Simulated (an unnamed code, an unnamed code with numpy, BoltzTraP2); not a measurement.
# What limits the mobility in BP

Wanted: Fröhlich constants, polaron energies and a first estimate of mobilities in BP.

Method: DFT LDA, scalar-relativistic, plane waves, PAW, in the unnamed code.

**What experiment says.**

“Boron phosphide under pressure: in situ study by Raman scattering and X-ray diffraction” (2015, arxiv:1505.05714) reports for BP, zinc blende, by Raman scattering, 514.5 nm, backscattering (synthetic BP; powder or crystal not specified, 300 K): Raman mode (TO at Gamma (T2), ambient spectrum) 794 cm⁻¹ [very weak band; the pressure fit in the same paper quotes about 797 cm-1].

### 1. The structure

The structure is cubic, space group F-43m (No. 216). The conventional cell has a = 4.538 Å, b = 4.538 Å, c = 4.538 Å, α = 90.00°, β = 90.00°, γ = 90.00°. B has 4 P at 1.97 Å nearest. P has 4 B at 1.97 Å nearest. Farther neighbours are not listed.

### 2. The cell as tabulated

The cell keeps its given size, so that the results do not carry the functional's error in volume. Symmetry or small forces leave the ions in place.

input.yaml reads:

```yaml
crystal:
  lattice:
    - [0.0, 2.269, 2.269]
    - [2.269, 0.0, 2.269]
    - [2.269, 2.269, 0.0]
  atoms:
    - { symbol: B, position: [0.0, 0.0, 0.0] }
    - { symbol: P, position: [0.75, 0.75, 0.75] }
kpoints:
  mp_grid: { grid: [10, 10, 10] }
hamiltonian:
  xc: lda
scf:
  occupations: { method: gaussian, width: 0.02 }
output:
  forces: true
  stress: true
  eigenvalues: true
  populations: true
```

On the command line:

```
dft run input.yaml --threads 4 --pin off --max-ram 9216MiB --backend cpu --events-out ev --progress --plain --runs-dir out
```

Numbers of over 12 decimals in the logs are rounded to 6 here.

The log of the run:

```text
Engine: dft, aarch64-unknown-linux-gnu
Pseudopotentials: kind: paw
Pseudopotential: B, paw, valence charge 3, recommended cutoff 420 eV (normal), B.paw
Pseudopotential: P, paw, valence charge 5, recommended cutoff 420 eV (normal), P.paw
Functional definition: SPW92
  exchange = slater_x
  correlation = pw_c
Crystal: 2 atoms, lattice volume = 23.363 Å³
Basis set: ecut = 420 eV, 459 PW (Γ)
[...]
k-point 1: bands = ["-6.1602", "7.7645", "8.7624", "8.7624", "12.8361", "12.8361", "12.8540", "16.9163"]
  k-point 2: bands = ["-5.6275", "5.4335", "8.2064", "8.2064", "13.0503", "13.5479", "13.5479", "18.0341"]
  k-point 46: bands = ["-1.2641", "1.0461", "3.5165", "3.6783", "13.5905", "14.3669", "17.2449", "17.6257"]
--- Löwdin populations: 2 sites ---
  site symbol       q [e]
     0      B      3.6820
     1      P      4.2570
  spilling = 0.007613 (of n_electrons = 8.000000)
[key lines of the parts left out:]
SCF converged after 6 iterations
Free energy (F): -876.625534 eV
Fermi energy:    9.648945 eV
P = ⅓ Tr σ = -5.2263 GPa (-52.263 kbar)
```

Wall time 0.95 s (4 threads of Arm Neoverse V2, shared host); peak memory 0.27 GiB.

Numbers from this step:

| Property | Result |
| --- | --- |
| free energy | -876.6255 eV |
| pressure | -5.226 GPa |
| energy per atom | -438.3128 eV |
| volume per atom | 11.68 Å³ |
| VBM k | 0, 0, 0 |
| CBM k | 0, 0.4, 0.4 |
| gap on the ground-state mesh | 1.187 eV |
| direct gap on the ground-state mesh | 3.376 eV |

At this level the gap is 1.19 eV on the k-mesh of the self-consistent run, which can miss the band edges.

### 3. Effective masses

The curvature is taken from levels at small steps around each extremum, in 13 directions and at two step lengths.

input.yaml, the sections that differ from step 2:

```yaml
scf:
  occupations: { method: gaussian, width: 0.01 }
  n_extra_bands: 8
output:
  eigenvalues: true
  eigenstates:
    kpoints:
      - [0.0, 0.41258618, 0.41258618]
      - [0.0, 0.415475161, 0.415475161]
      - [0.002888981, 0.41258618, 0.415475161]
      - [0.002888981, 0.415475161, 0.41258618]
      - [0.002042818, 0.414628998, 0.416671816]
      - [-0.002042818, 0.414628998, 0.41258618]
      - [0.002042818, 0.416671816, 0.414628998]
      - [-0.002042818, 0.41258618, 0.414628998]
      [... 98 more points cut here ...]
checkpoint:
  read: start.run
  write: ck
  compress: false
  write_wavefunctions: false
  write_every: 100000
# crystal, kpoints, hamiltonian: as in step 2
```

The log of the run:

```text
[...]
Crystal: 2 atoms, lattice volume = 23.363 Å³
Basis set: ecut = 420 eV, 459 PW (Γ)
Bands: 12, of which v1, the nominal top of the filled ones, is band 4 counted from 1 (3 counted from 0)
Symmetry: 24 space group operations
[...]
k-points: 47 of 1000 (time reversal used)
[...]
Fermi energy:    9.649030 eV
[...]
--- Band table (eV; the first three rows and the last of 47) ---
  k-point 0: bands = [-6.3400, 9.0554, 9.0554, 9.0554, 12.4317, 12.4317, 12.4317, 16.4057, ... 4 higher]
  k-point 1: bands = [-6.1602, 7.7645, 8.7624, 8.7624, 12.8361, 12.8361, 12.8540, 16.9163, ... 4 higher]
  k-point 2: bands = [-5.6275, 5.4335, 8.2064, 8.2064, 13.0503, 13.5479, 13.5479, 18.0341, ... 4 higher]
  k-point 46: bands = [-1.2641, 1.0461, 3.5165, 3.6783, 13.5905, 14.3669, 17.2449, 17.6257, ... 4 higher]
[key lines of the parts left out:]
SCF converged after 3 iterations
Free energy (F): -876.625534 eV
```

It took 0.91 s on 4 threads; peak memory 0.27 GiB; 3.1 s of CPU time.

Numbers from this step:

* gap: 1.183 eV
* least direct gap at the extrema: 3.376 eV

Principal masses from central differences at 0.008 and 0.03 1/Å; none where several bands meet, where no mass tensor could be fitted or where the gap at the point is too small for a parabola. Band extrema:

```
      band     point  k1      k2      k3  valleys in the zone  degeneracy  E - E_VBM (eV)  direct gap there (eV)  m1 (m_e)  m2 (m_e)  m3 (m_e)  DOS mass of one valley (m_e)  conductivity mass (m_e)  non-parabolicity (1/eV)
conduction  Γ-X 0.83   0  0.4126  0.4126                    6           1           1.183                  5.115     0.225     0.225      1.23                         0.396                    0.309                        -
   valence         Γ   0       0       0                    1           3               0                  3.376         -         -         -                             -                        -                        -
```

The refined gap is 1.183 eV, 4 meV under the value on the ground-state mesh, which misses an extremum. The valence top is threefold here, which spin–orbit coupling would split.

### 4. Deformation potentials

Levels of different cells share no zero. Differences between bands need none; single edges are taken against the potential at the nuclei.

This step: DFT LDA, scalar-relativistic, plane waves, PAW (unnamed code with numpy post-processing).

Numbers from this step:

```
bulk modulus                            : 155.8 GPa
conduction volume potential             : 2.936 eV, from the electrostatic potential at the nuclei
valence volume potential                : 1.728 eV, from the electrostatic potential at the nuclei
C11                                     : 333.6 GPa
C12                                     : 66.9 GPa
C44                                     : 183.2 GPa
shear deformation potential b           : -3.246 eV (Bir-Pikus, valence band at Γ)
shear deformation potential d           : -4.641 eV (Bir-Pikus, valence band at Γ)
Ξu of the Δ valleys                     : 12.84 eV, Herring-Vogt Xi_u of that conduction valley
effective acoustic potentials           : 8.57, 7.19 eV, electrons and holes, as the scattering model takes them: the volume part, with a shear part where a uniaxial potential or b and d were obtained; below cubic symmetry the r.m.s. over the strain directions that were run, each counted once
volume deformation potential of the gap : 1.208 eV, dE_gap/dlnV
pressure coefficient of the gap         : -7.8 meV/GPa
```

Central differences at +-0.005; hydro per unit volume strain; trig: xy = yz = xz; mean over a degenerate set; potential at the nuclei: smooth potential under a Gaussian of 0.2 Å, mean over atoms; neither reference gives absolute potentials. Deformation, by row:

```
strain        band     point  kx (Å⁻¹)  ky (Å⁻¹)  kz (Å⁻¹)  dE/d(strain), from the electrostatic potential at the nuclei (eV)  the same from the deepest semicore band (eV)  lowest branch less the mean (eV)  highest branch less the mean (eV)
 hydro  conduction  Γ-X 0.83     1.143         0         0                                                              2.936                                             -                                 -                                  -
 hydro     valence         Γ         0         0         0                                                              1.728                                             -                                 0                                  0
    zz  conduction  Γ-X 0.83     1.143         0         0                                                             -1.333                                             -                                 -                                  -
    zz  conduction  Γ-X 0.83         0         0     1.143                                                               11.5                                             -                                 -                                  -
    zz     valence         Γ         0         0         0                                                              1.736                                             -                            -6.492                              3.246
  trig  conduction  Γ-X 0.83     1.143         0         0                                                              0.057                                             -                                 -                                  -
  trig     valence         Γ         0         0         0                                                              0.001                                             -                            -16.08                              8.039
```

One per cent more volume, by uniform scaling, moves the gap of 1.18 eV by +12 meV.

### 5. Linear response at Γ

Polar scattering is set by the two dielectric constants and the longitudinal optical modes, which linear response at the zone centre gives.

This step: DFT LDA, scalar-relativistic, plane waves, PAW (unnamed code).

input.yaml, the sections that differ from step 3:

```yaml
scf:
  occupations: { method: fixed }
output:
  eigenvalues: true
phonons:
  method: dfpt
  dielectric: true
  rigid_motions: translations
# crystal, kpoints, hamiltonian: as in step 3
# checkpoint: removed
```

The log of the run:

```text
[...]
Crystal: 2 atoms, lattice volume = 23.363 Å³
Basis set: ecut = 420 eV, 459 PW (Γ), exchange–correlation on 48×48×48 points (8 copies of the dense FFT grid, shifted against one another)
Bands: 8, of which v1, the nominal top of the filled ones, is band 4 counted from 1 (3 counted from 0)
Symmetry: 24 space group operations
k-points: 171 of 1000 (irreducible under 4 space group operations, time reversal used)
[...]
optical modes at Γ + LO–TO along q̂ = [1.0000, 0.0000, 0.0000]:
      ω (cm⁻¹)  modes    IR ((D/Å)²/amu)
[...]
optical modes at Γ + LO–TO along q̂ = [0.0000, 1.0000, 0.0000]:
      ω (cm⁻¹)  modes    IR ((D/Å)²/amu)
        794.88      2             1.6650
        800.06      1             0.8325
  optical modes at Γ + LO–TO along q̂ = [0.0000, 0.0000, 1.0000]:
      ω (cm⁻¹)  modes    IR ((D/Å)²/amu)
        794.88      2             1.6650
        800.06      1             0.8325
[key lines of the parts left out:]
SCF converged after 7 iterations
Free energy (F): -876.625534 eV
Fermi energy:    9.055412 eV
```

Wall time 6.4 s (4 threads); peak memory 0.43 GiB.

Numbers from this step:

* Γ frequencies: 0, 0, 0, 794.9, 794.9, 794.9 cm⁻¹ (negative: imaginary), no LO-TO term
* point group: -43m

ε∞:

```
9.20 0.00 0.00
0.00 9.20 0.00
0.00 0.00 9.20
```

ε₀ (ions relaxed, fixed cell):

```
9.32 0.00 0.00
0.00 9.32 0.00
0.00 0.00 9.32
```

Born charge (rows field, columns displacement) (e), principal values of the symmetric part by kind of site:

```
atom  atoms with these values      low   middle     high     mean
  B1                        1  -0.5377  -0.5377  -0.5377  -0.5377
  P2                        1   0.5377   0.5377   0.5377   0.5377
```

In full for B1:

```
-0.5377  0.0000  0.0000
 0.0000 -0.5377  0.0000
 0.0000  0.0000 -0.5377
```

Transverse modes. Lines of the infrared spectrum (strongest = 100):

```
position (cm⁻¹)  label  IR intensity ((D/A)^2/amu), degenerate modes summed, relative
            795     T2                                                            100
```

No LO-TO term; unit eigenvectors of the mass-weighted matrix. The modes at Γ (shares of kinetic energy by element, %):

```
mode  frequency (cm⁻¹)  symmetry  B %  P %
   1               0.0        T2   26   74
   2               0.0        T2   26   74
   3               0.0        T2   26   74
   4             794.9        T2   74   26
   5             794.9        T2   74   26
   6             794.9        T2   74   26
```

Displacements in mode 5 (794.9 cm⁻¹), the largest set to 1:
```
B1   0.00  0.00  1.00
P2   0.00  0.00 -0.35
```

The ions add only 0.12 to the dielectric constant, as the Born charges are small.

### 6. Polaron and mobility models

The masses and dielectric data now enter closed formulas: Feynman's polaron for polar coupling, and, with the potentials and the stiffness, relaxation times for acoustic, polar and impurity scattering.

This step: DFT LDA, scalar-relativistic, plane waves, PAW (unnamed code with numpy post-processing).

Numbers from this step:

- electron hydrogenic level: 48.4 meV, effective-mass donor or acceptor, conductivity mass and static constant
- electron bohr radius: 16 Å
- hole hydrogenic level: 53.2 meV, effective-mass donor or acceptor, conductivity mass and static constant
- hole bohr radius: 14.5 Å
- Fröhlich estimate of the gap shift: -2.2 meV, zero-point, weak-coupling estimate
- Wannier exciton binding: 26, 25.4 meV, with eps_inf and with eps_static

Parabolic valleys; elastic rates added, polar scattering with in-scattering (Rode's ladder). Electrons at 300 K, model:

```
n = N_ionised (cm^-3)  mobility (cm²/Vs)  |S| (uV/K)  conductivity (S/cm)  power factor (uW/cm K²)
              1.00e15               3530        1083                0.565                    0.663
              1.00e16               2870         902                 4.59                     3.73
              1.00e17               1660         736                 26.7                     14.4
              1.00e18                663         572                  106                     34.8
              1.00e19                299         371                  480                     65.9
              1.00e20                231         154                 3700                     87.8
```

(Part 1 of 2 ends here.)

[Launcher and loader lines and one remark on files are left out of these logs.]

[Logs are printed without paths, hosts, clocks, repeated set-up lines and the standing remarks that a program may print on its own settings, such as how far it seeks lower states.]

[Hosts, paths, dates, database ids (printed as entryN), source tags and the programs' standing remarks are cut or masked in the printed files.]
